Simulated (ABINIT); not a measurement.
# Be3N2 (P6_3/mmc): G0W0 with ABINIT, start to end, part 2 of 3

Aim: the G0W0 gap of Be3N2 (P6_3/mmc) on LDA, step by step.

ABINIT 10.8.3; LDA and many-body steps on it, plane waves. Known limits of the many-body steps: not at the basis limit; coarse k mesh.

So far. Step 2 (Ground state): The gap is indirect, with the least direct gap 1.29 eV higher.

## (3) Bands along the symmetry lines

Level of this step: DFT, LDA, plane waves, norm-conserving pseudopotentials (ABINIT).

The cheap functional maps the bands first; the places of the edges decide which points the dearer methods must see.

run.abi reads:

```
acell 3*1.0 Angstrom
rprim 
  2.841679226310 0.000000000023 0.000000000000
  -1.420839613175 2.460966399380 0.000000000000
  0.000000000000 0.000000000000 9.746841010000
ntypat 2
znucl 4 7
natom 10
typat 1 1 1 1 1 1 2 2 2 2
xred 
  0.333333333333 0.666666666667 0.078485970000
  0.666666666667 0.333333333333 0.578485970000
  0.666666666667 0.333333333333 0.921514030000
  0.333333333333 0.666666666667 0.421514030000
  0.000000000000 0.000000000000 0.250000000000
  0.000000000000 0.000000000000 0.750000000000
  0.000000000000 0.000000000000 0.000000000000
  0.000000000000 0.000000000000 0.500000000000
  0.333333333333 0.666666666667 0.250000000000
  0.666666666667 0.333333333333 0.750000000000
pp_dirpath "pseudos"
pseudos "Be.upf, N.upf"
ecut 38
iscf -2
irdden 1
kptopt 0
nkpt 39
kpt 
  0.00000000 0.00000000 0.00000000
  0.12500000 0.00000000 0.00000000
  0.25000000 0.00000000 0.00000000
  0.37500000 0.00000000 0.00000000
  0.50000000 0.00000000 0.00000000
  0.45833333 0.08333333 0.00000000
  0.41666666 0.16666666 0.00000000
  0.37500000 0.25000000 0.00000000
  0.33333333 0.33333333 0.00000000
  0.25000000 0.25000000 0.00000000
  0.16666666 0.16666666 0.00000000
  0.08333333 0.08333333 0.00000000
  0.00000000 0.00000000 0.00000000
  0.00000000 0.00000000 0.12500000
  0.00000000 0.00000000 0.25000000
  0.00000000 0.00000000 0.37500000
  0.00000000 0.00000000 0.50000000
  0.12500000 0.00000000 0.50000000
  0.25000000 0.00000000 0.50000000
  0.37500000 0.00000000 0.50000000
  0.50000000 0.00000000 0.50000000
  0.45833333 0.08333333 0.50000000
  0.41666666 0.16666666 0.50000000
  0.37500000 0.25000000 0.50000000
  0.33333333 0.33333333 0.50000000
  0.25000000 0.25000000 0.50000000
  0.16666666 0.16666666 0.50000000
  0.08333333 0.08333333 0.50000000
  0.00000000 0.00000000 0.50000000
  0.50000000 0.00000000 0.50000000
  0.50000000 0.00000000 0.37500000
  0.50000000 0.00000000 0.25000000
  0.50000000 0.00000000 0.12500000
  0.50000000 -0.00000000 0.00000000
  0.33333333 0.33333333 0.50000000
  0.33333333 0.33333333 0.37500000
  0.33333333 0.33333333 0.25000000
  0.33333333 0.33333333 0.12500000
  0.33333333 0.33333333 0.00000000
istwfk *1
nband 36
nbdbuf 9
tolwfr 1e-07
nstep 50
prtwf 0
prtvol 0
indata_prefix "in"
outdata_prefix "out"
tmpdata_prefix "tmp"
```

Started as:

```sh
> OMP_NUM_THREADS=1 mpirun -n 8 abinit run.abi > log
```

Numbers of over 12 decimals in the logs are rounded to 6 here.

Output:

```text
.Version 10.8.3 of ABINIT. v10.8.2 released Aug 2026.

 Symmetries : space group P6_3/m m c (#194); Bravais hP (primitive hexag.)
[... echo of the input left out ...]
== DATASET  1 ==================================================================
-   mpi_nproc: 8, omp_nthreads: 1 (-1 if OMP is not activated)

--- !DatasetInfo
iteration_state: {dtset: 1, }
dimensions: {natom: 10, nkpt: 39, mband: 36, nsppol: 1, nspinor: 1, nspden: 1, mpw: 5187, }
cutoff_energies: {ecut:  38.0, pawecutdg:  -1.0, }
electrons: {nelect:   4.40000000E+01, charge:   0.00000000E+00, occopt:   1.00000000E+00, tsmear:   1.00000000E-02, }

 Real(R)+Recip(G) space primitive vectors, cartesian coordinates (Bohr,Bohr^-1):
 R(1)=  5.3699955  0.0000000  0.0000000  G(1)=  0.1862199  0.1075141  0.0000000
 R(2)= -2.6849977  4.6505525  0.0000000  G(2)=  0.0000000  0.2150282  0.0000000
 R(3)=  0.0000000  0.0000000 18.4188601  G(3)=  0.0000000  0.0000000  0.0542922
 Unit cell volume ucvol=  4.5998241E+02 bohr^3
 Angles (23,13,12)=  9.00000000E+01  9.00000000E+01  1.20000000E+02 degrees

 getcut: wavevector=  0.0000  0.0000  0.0000  ngfft=  30  30 108
         ecut(hartree)=     38.000   => boxcut(ratio)=   2.01471

--- Pseudopotential description ------------------------------------------------
- Be Generated using ONCVPSP code by D. R. Hamann
-  4.00000   4.00000  180309                  znucl, zion, pspdat
12 -1012 1 -1 1358                            pspcod,pspxc,lmax,lloc,mmax
     nproj     2     2
  pspatm : epsatm=    2.74190561
         --- l  ekb(1:nproj) -->
             0   -6.571987   -2.339039
             1   -2.528806   -0.553493
 pspatm: atomic psp has been read  and splines computed

- N Generated using ONCVPSP code by D. R. Hamann
-  7.00000   5.00000  180309                  znucl, zion, pspdat
12 -1012 1 -1 1058                            pspcod,pspxc,lmax,lloc,mmax
     nproj     2     2
  pspatm : epsatm=    5.30777321
         --- l  ekb(1:nproj) -->
             0    7.408032    0.617798
[...]
pspatm: atomic psp has been read  and splines computed

--------------------------------------------------------------------------------

================================================================================
 prteigrs : about to open file out_EIG
 Non-SCF case, kpt    1 (  0.00000  0.00000  0.00000), residuals and eigenvalues=
  8.47E-08  4.94E-08  7.57E-08  6.08E-08  9.54E-08  9.33E-08  6.20E-08  2.43E-08
  3.45E-08  5.34E-08  1.42E-08  1.86E-08  5.41E-08  1.34E-08  3.41E-08  1.90E-08
  8.44E-08  3.46E-08  4.74E-08  9.89E-09  1.57E-08  2.40E-08  4.68E-08  6.85E-08
[...]
2.47E-05  1.34E-04  2.25E-06  3.87E-04
 -3.3466E+00 -3.3466E+00 -3.3461E+00 -3.3461E+00 -3.3009E+00 -3.3009E+00
 -3.7683E-01 -3.5760E-01 -3.3191E-01 -2.9769E-01 -6.2101E-02  2.2439E-02
  9.0172E-02  1.7315E-01  1.7315E-01  1.8692E-01  1.8692E-01  1.9867E-01
[...]
Non-SCF case, kpt   39 (  0.33333  0.33333  0.00000), residuals and eigenvalues=
[...]
4.4473E-01  5.1445E-01  5.1445E-01  5.2572E-01  6.3060E-01  6.6746E-01
  6.6764E-01  6.9098E-01  6.9185E-01  7.1698E-01  7.1824E-01  7.4449E-01

--- !ResultsGS
iteration_state: {dtset: 1, }
comment   : Summary of ground state results
lattice_vectors:
- [  5.3699955,   0.0000000,   0.0000000, ]
- [ -2.6849977,   4.6505525,   0.0000000, ]
- [  0.0000000,   0.0000000,  18.4188601, ]
lattice_lengths: [   5.37000,    5.37000,   18.41886, ]
lattice_angles: [ 90.000,  90.000, 120.000, ] # degrees, (23, 13, 12)
lattice_volume:   4.5998241E+02
convergence: {deltae:  0.000E+00, res2:  0.000E+00, residm:  9.950E-08, diffor:  0.000E+00, }
etotal    :  -1.24874899E+02
entropy   :   0.00000000E+00
fermie    :   2.16753995E-01
cartesian_stress_tensor: null
pressure_GPa: null
xred      :
- [  3.3333E-01,   6.6667E-01,   7.8486E-02, Be]
- [  6.6667E-01,   3.3333E-01,   5.7849E-01, Be]
- [  6.6667E-01,   3.3333E-01,   9.2151E-01, Be]
- [  3.3333E-01,   6.6667E-01,   4.2151E-01, Be]
- [  0.0000E+00,   0.0000E+00,   2.5000E-01, Be]
- [  0.0000E+00,   0.0000E+00,   7.5000E-01, Be]
- [  0.0000E+00,   0.0000E+00,  -1.3878E-17,  N]
- [  0.0000E+00,   0.0000E+00,   5.0000E-01,  N]
- [  3.3333E-01,   6.6667E-01,   2.5000E-01,  N]
- [  6.6667E-01,   3.3333E-01,   7.5000E-01,  N]
cartesian_forces: null
force_length_stats: {min: null, max: null, mean: null, }

 Integrated electronic density in atomic spheres:
 ------------------------------------------------
 Atom  Sphere_radius  Integrated_density
[...]
================================================================================

 ----iterations are completed or convergence reached----

 Mean square residual over all n,k,spin=   41.905E-09; max=  99.495E-09
 reduced coordinates (array xred) for   10 atoms
[...]
0.333333333333      0.666666666667      0.250000000000
       0.666666666667      0.333333333333      0.750000000000

 cartesian coordinates (angstrom) at end:
[...]
length scales=  1.889726125908  1.889726125908  1.889726125908 bohr
              =  1.000000000000  1.000000000000  1.000000000000 angstroms
 prteigrs : about to open file out_EIG
 Eigenvalues (hartree) for nkpt=  39  k points:
 kpt#   1, nband= 36, wtk=  1.00000, kpt=  0.0000  0.0000  0.0000 (reduced coord)
[...]
kpt#   2, nband= 36, wtk=  1.00000, kpt=  0.1250  0.0000  0.0000 (reduced coord)
[...]
kpt#   3, nband= 36, wtk=  1.00000, kpt=  0.2500  0.0000  0.0000 (reduced coord)
[...]
kpt#  38, nband= 36, wtk=  1.00000, kpt=  0.3333  0.3333  0.1250 (reduced coord)
[...]
0.69128    0.71441    0.71501    0.73602
 kpt#  39, nband= 36, wtk=  1.00000, kpt=  0.3333  0.3333  0.0000 (reduced coord)
[...]
0.06046    0.09278    0.09479    0.10337    0.10337    0.19593    0.40901    0.44473
   0.44473    0.51445    0.51445    0.52572    0.63060    0.66746    0.66764    0.69098
   0.69185    0.71698    0.71824    0.74449

== END DATASET(S) ==============================================================
================================================================================

 -outvars: echo values of variables after computation  --------
            nband          36
             nkpt          39
          spgroup         194
 [... the other variables as echoed above ...]

 Calculation completed.
```

The job ended after 13 s (8 MPI ranks of INTEL XEON PLATINUM 8581C at 2.10GHz (Emerald Rapids), shared host; peak memory 0.7 GiB).

This step gave:

```yaml
gap: 3.291 eV
k_of_the_valence_top: 0, 0, 0
k_of_the_conduction_bottom: 0.5, 0, 0
least_direct_gap: 4.689 eV
```

The gap is 3.291 eV, −0.161 eV from the run before at this level.

The electronic bands at the labelled points (eV, zero at the top of the highest filled band):

```csv
point,band 19,band 20,band 21,band 22,band 23,band 24,band 25,band 26
Γ,-0.49,-0.39,0.00,0.00,6.25,7.18,7.76,8.30
halfway,-1.48,-1.46,-0.88,-0.73,5.91,6.74,7.60,7.76
M,-2.24,-2.05,-1.43,-1.40,3.29,5.10,7.29,7.45
halfway,-3.40,-2.33,-2.29,-0.81,4.13,6.48,6.93,7.60
K,-3.32,-3.09,-3.09,-0.57,5.23,6.20,6.20,8.10
halfway,-1.77,-1.66,-1.06,-1.01,5.99,7.57,7.76,8.02
Γ,-0.49,-0.39,0.00,0.00,6.25,7.18,7.76,8.30
halfway,-0.38,-0.38,-0.05,-0.05,6.47,7.12,7.82,8.39
A,-0.19,-0.19,-0.19,-0.19,6.87,6.87,8.07,8.07
halfway,-1.18,-1.18,-1.02,-1.02,6.28,6.28,7.61,7.61
L,-2.05,-2.05,-1.74,-1.74,4.45,4.45,6.93,6.93
halfway,-3.02,-3.02,-1.59,-1.59,5.29,5.29,7.52,7.52
H,-3.01,-3.01,-1.64,-1.64,5.96,5.96,6.63,6.63
halfway,-2.01,-2.01,-0.92,-0.92,6.71,6.71,7.64,7.64
A,-0.19,-0.19,-0.19,-0.19,6.87,6.87,8.07,8.07
jump to L,-2.05,-2.05,-1.74,-1.74,4.45,4.45,6.93,6.93
halfway,-2.09,-2.05,-1.68,-1.50,3.67,5.00,7.11,7.15
M,-2.24,-2.05,-1.43,-1.40,3.29,5.10,7.29,7.45
jump to H,-3.01,-3.01,-1.64,-1.64,5.96,5.96,6.63,6.63
halfway,-3.04,-3.04,-2.51,-0.89,5.64,6.07,6.07,7.78
K,-3.32,-3.09,-3.09,-0.57,5.23,6.20,6.20,8.10
```

## (4) Empty states on the mesh, 3×3×1 mesh, 125 bands

The sums over transitions need many empty states on a uniform mesh; this step solves for them.

run.abi reads:

```
acell 3*1.0 Angstrom
rprim 
  2.841679226310 0.000000000023 0.000000000000
  -1.420839613175 2.460966399380 0.000000000000
  0.000000000000 0.000000000000 9.746841010000
ntypat 2
znucl 4 7
natom 10
typat 1 1 1 1 1 1 2 2 2 2
xred 
  0.333333333333 0.666666666667 0.078485970000
  0.666666666667 0.333333333333 0.578485970000
  0.666666666667 0.333333333333 0.921514030000
  0.333333333333 0.666666666667 0.421514030000
  0.000000000000 0.000000000000 0.250000000000
  0.000000000000 0.000000000000 0.750000000000
  0.000000000000 0.000000000000 0.000000000000
  0.000000000000 0.000000000000 0.500000000000
  0.333333333333 0.666666666667 0.250000000000
  0.666666666667 0.333333333333 0.750000000000
pp_dirpath "pseudos"
pseudos "Be.upf, N.upf"
ecut 38
ngkpt 3 3 1
nshiftk 1
shiftk 0 0 0
kptopt 1
chksymbreak 0
iscf -2
irdden 1
istwfk *1
nband 125
nbdbuf 10
tolwfr 1e-09
nstep 60
prtvol 0
indata_prefix "in"
outdata_prefix "out"
tmpdata_prefix "tmp"
```

Started as:

```sh
> OMP_NUM_THREADS=2 mpirun -n 3 abinit run.abi > log
```

Output:

```text
.Version 10.8.3 of ABINIT. v10.8.2 released Aug 2026.

 Symmetries : space group P6_3/m m c (#194); Bravais hP (primitive hexag.)
[... echo of the input left out ...]
== DATASET  1 ==================================================================
-   mpi_nproc: 3, omp_nthreads: 2 (-1 if OMP is not activated)

--- !DatasetInfo
iteration_state: {dtset: 1, }
dimensions: {natom: 10, nkpt: 3, mband: 125, nsppol: 1, nspinor: 1, nspden: 1, mpw: 5169, }
cutoff_energies: {ecut:  38.0, pawecutdg:  -1.0, }
electrons: {nelect:   4.40000000E+01, charge:   0.00000000E+00, occopt:   1.00000000E+00, tsmear:   1.00000000E-02, }

 Real(R)+Recip(G) space primitive vectors, cartesian coordinates (Bohr,Bohr^-1):
 R(1)=  5.3699955  0.0000000  0.0000000  G(1)=  0.1862199  0.1075141  0.0000000
 R(2)= -2.6849977  4.6505525  0.0000000  G(2)=  0.0000000  0.2150282  0.0000000
 R(3)=  0.0000000  0.0000000 18.4188601  G(3)=  0.0000000  0.0000000  0.0542922
 Unit cell volume ucvol=  4.5998241E+02 bohr^3
 Angles (23,13,12)=  9.00000000E+01  9.00000000E+01  1.20000000E+02 degrees

 getcut: wavevector=  0.0000  0.0000  0.0000  ngfft=  30  30 108
         ecut(hartree)=     38.000   => boxcut(ratio)=   2.01471

--- Pseudopotential description ------------------------------------------------
- Be Generated using ONCVPSP code by D. R. Hamann
-  4.00000   4.00000  180309                  znucl, zion, pspdat
12 -1012 1 -1 1358                            pspcod,pspxc,lmax,lloc,mmax
     nproj     2     2
  pspatm : epsatm=    2.74190561
         --- l  ekb(1:nproj) -->
             0   -6.571987   -2.339039
             1   -2.528806   -0.553493
 pspatm: atomic psp has been read  and splines computed

- N Generated using ONCVPSP code by D. R. Hamann
-  7.00000   5.00000  180309                  znucl, zion, pspdat
12 -1012 1 -1 1058                            pspcod,pspxc,lmax,lloc,mmax
     nproj     2     2
  pspatm : epsatm=    5.30777321
         --- l  ekb(1:nproj) -->
             0    7.408032    0.617798
[...]
pspatm: atomic psp has been read  and splines computed

--------------------------------------------------------------------------------

================================================================================
 prteigrs : about to open file out_EIG
 Non-SCF case, kpt    1 (  0.00000  0.00000  0.00000), residuals and eigenvalues=
  1.54E-10  9.03E-11  1.39E-10  1.44E-10  1.05E-10  1.31E-10  6.96E-11  1.16E-10
  5.17E-11  6.61E-11  1.22E-10  1.68E-10  2.83E-10  2.29E-10  4.83E-10  3.65E-10
  4.87E-10  1.74E-10  3.18E-10  4.88E-10  2.06E-10  4.98E-10  1.74E-10  3.17E-10
[...]
1.38E-05  1.89E-05  8.05E-06  1.28E-04  1.78E-04
 -3.3466E+00 -3.3466E+00 -3.3461E+00 -3.3461E+00 -3.3009E+00 -3.3009E+00
 -3.7683E-01 -3.5760E-01 -3.3191E-01 -2.9769E-01 -6.2101E-02  2.2439E-02
  9.0172E-02  1.7315E-01  1.7315E-01  1.8692E-01  1.8692E-01  1.9867E-01
[...]
2.4838E+00  2.4838E+00  2.4925E+00  2.5190E+00  2.5190E+00  2.5250E+00
  2.5250E+00  2.5337E+00  2.5345E+00  2.5690E+00  2.5910E+00  2.6236E+00
  2.6236E+00  2.6318E+00  2.6346E+00  2.6351E+00  2.6569E+00
 prteigrs : prtvol=0 or 1, do not print more k-points.

--- !ResultsGS
iteration_state: {dtset: 1, }
comment   : Summary of ground state results
lattice_vectors:
- [  5.3699955,   0.0000000,   0.0000000, ]
- [ -2.6849977,   4.6505525,   0.0000000, ]
- [  0.0000000,   0.0000000,  18.4188601, ]
lattice_lengths: [   5.37000,    5.37000,   18.41886, ]
lattice_angles: [ 90.000,  90.000, 120.000, ] # degrees, (23, 13, 12)
lattice_volume:   4.5998241E+02
convergence: {deltae:  0.000E+00, res2:  0.000E+00, residm:  9.760E-10, diffor:  0.000E+00, }
etotal    :  -1.24874899E+02
entropy   :   0.00000000E+00
fermie    :   2.16753995E-01
cartesian_stress_tensor: null
pressure_GPa: null
xred      :
- [  3.3333E-01,   6.6667E-01,   7.8486E-02, Be]
- [  6.6667E-01,   3.3333E-01,   5.7849E-01, Be]
- [  6.6667E-01,   3.3333E-01,   9.2151E-01, Be]
- [  3.3333E-01,   6.6667E-01,   4.2151E-01, Be]
- [  0.0000E+00,   0.0000E+00,   2.5000E-01, Be]
- [  0.0000E+00,   0.0000E+00,   7.5000E-01, Be]
- [  0.0000E+00,   0.0000E+00,  -1.3878E-17,  N]
- [  0.0000E+00,   0.0000E+00,   5.0000E-01,  N]
- [  3.3333E-01,   6.6667E-01,   2.5000E-01,  N]
- [  6.6667E-01,   3.3333E-01,   7.5000E-01,  N]
cartesian_forces: null
force_length_stats: {min: null, max: null, mean: null, }

 Integrated electronic density in atomic spheres:
 ------------------------------------------------
 Atom  Sphere_radius  Integrated_density
[...]
================================================================================

 ----iterations are completed or convergence reached----

 Mean square residual over all n,k,spin=   39.839E-11; max=  97.601E-11
 reduced coordinates (array xred) for   10 atoms
[...]
0.333333333333      0.666666666667      0.250000000000
       0.666666666667      0.333333333333      0.750000000000

 cartesian coordinates (angstrom) at end:
    1     -1.333e-11     1.640644     0.764990
    2      1.420840     0.820322     5.638411
    3      1.420840     0.820322     8.981851
[...]
9     -1.333e-11     1.640644     2.436710
   10      1.420840     0.820322     7.310131
 length scales=  1.889726125908  1.889726125908  1.889726125908 bohr
              =  1.000000000000  1.000000000000  1.000000000000 angstroms
 prteigrs : about to open file out_EIG
 Eigenvalues (hartree) for nkpt=   3  k points:
 kpt#   1, nband=125, wtk=  0.11111, kpt=  0.0000  0.0000  0.0000 (reduced coord)
[...]
2.41608    2.41608    2.44765    2.45539    2.48375    2.48375    2.49248    2.51900
   2.51900    2.52497    2.52497    2.53373    2.53449    2.56903    2.59103    2.62358
   2.62360    2.63178    2.63457    2.63514    2.65695
 prteigrs : prtvol=0 or 1, do not print more k-points.

== END DATASET(S) ==============================================================
================================================================================

 -outvars: echo values of variables after computation  --------
            nband         125
             nkpt           3
          spgroup         194
 [... the other variables as echoed above ...]

 Calculation completed.
```

The job ended after 19 s (3 MPI ranks; peak memory 0.29 GiB; 73 s of CPU time).

Numbers from this step:

```yaml
gap: 4.608 eV
k_of_the_valence_top: 0, 0, 0
k_of_the_conduction_bottom: 0.3333, 0, 0
least_direct_gap: 5.687 eV
k_points_computed: 3
lowest_point_of_the_top_converged_band_above_the_valence_top: 59.2019 eV
```

On this mesh the gap is 4.608 eV. The earlier step found 3.452 eV, so this mesh misses an edge.

(Part 2 of 3 ends here.)

[Paths, hosts, dates, memory and timing lines, banners, echoed tables and standing remarks are left out of the program output.]

[Logs are printed without paths, hosts, clocks, repeated set-up lines and the standing remarks that a program may print on its own settings, such as how far it seeks lower states.]

[Runs of the session that timed out or met a known fault of the program may be left out.]

[Hosts, paths, dates, database ids (printed as entryN), source tags and the programs' standing remarks are cut or masked in the printed files.]

[G0W0 gaps are taken among the corrected bands and points alone; a level outside them can change the order at an edge.]

[Where the unnamed code stands beside ABINIT at settings called matched, ABINIT's density can come from a denser mesh and the files from another edition; pairs whose starting gaps differed by over 0.03 eV were left out, so agreement reads better than it is.]
